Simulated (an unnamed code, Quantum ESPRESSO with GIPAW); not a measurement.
# Two fields, one site: δ_iso and P_Q of 43Ca in CaCl2 (Hydrophilite)

The line of one Ca site of CaCl2 (Hydrophilite) (atom 1; CaCl6; site symmetry 2/m) is simulated from calculated parameters (GIPAW shift with PBEsol, against aqueous Ca2+; field gradient by the unnamed code). Under fast MAS the central transition of 43Ca (spin 7/2, |γ|/2π = 2.8689 MHz/T) has its centre of gravity at 66.13 ppm at 9.4 T and at 68.76 ppm at 20 T. The cell is the Pnnm form of a database entry, atoms relaxed, static and at 0 K.

**Task.** Recover the isotropic shift and the quadrupolar product P_Q. What does that say of C_Q?

1. The centre of gravity is δ_cg = δ_iso − (3/40) F (P_Q/ν0)² × 10⁶, with F = [I(I+1) − 3/4]/[I²(2I−1)²] = 0.03401: a straight line in 1/ν0².

2. ν0 = 26.97 and 57.38 MHz, so 1/ν0² = 1.3750e-03 and 3.0374e-04 MHz⁻².

3. The slope is (66.13 − 68.76) / (1.3750e-03 − 3.0374e-04) = -2.4550e+03 ppm MHz², and the intercept δ_iso = 68.76 − slope × 3.0374e-04 = 69.5 ppm.

4. P_Q = √(−slope / [(3/40) F × 10⁶]) = 0.98 MHz.

5. P_Q = |C_Q|√(1 + η²/3), so |C_Q| lies between 0.85 (η = 1) and 0.98 MHz (η = 0); the shape of the line settles η. The calculation has |C_Q| = 0.87 MHz, η_Q = 0.89 and δ_iso = 69.5 ppm. Reading the 9.4 T position as the shift would be off by -3.4 ppm.

Measured cost of this study's runs, whether or not they are used above (PBEsol, CaCl2, 6 atoms, k-mesh 3×3×4), on shared hosts:

| program | run | cutoff | hardware | wall time |
| --- | --- | --- | --- | --- |
| unnamed code | SCF and fields at the nuclei | 420 eV | 4 threads of Arm Neoverse N1 | 1.5 s |

Each time is that of one step. Some steps read the files of earlier runs, which need not all be listed here.

[Hosts, paths, dates, database ids (printed as entryN), source tags and the programs' standing remarks are cut or masked in the printed files.]

[This study's Quantum ESPRESSO runs used a patched development version (8.0dev).]
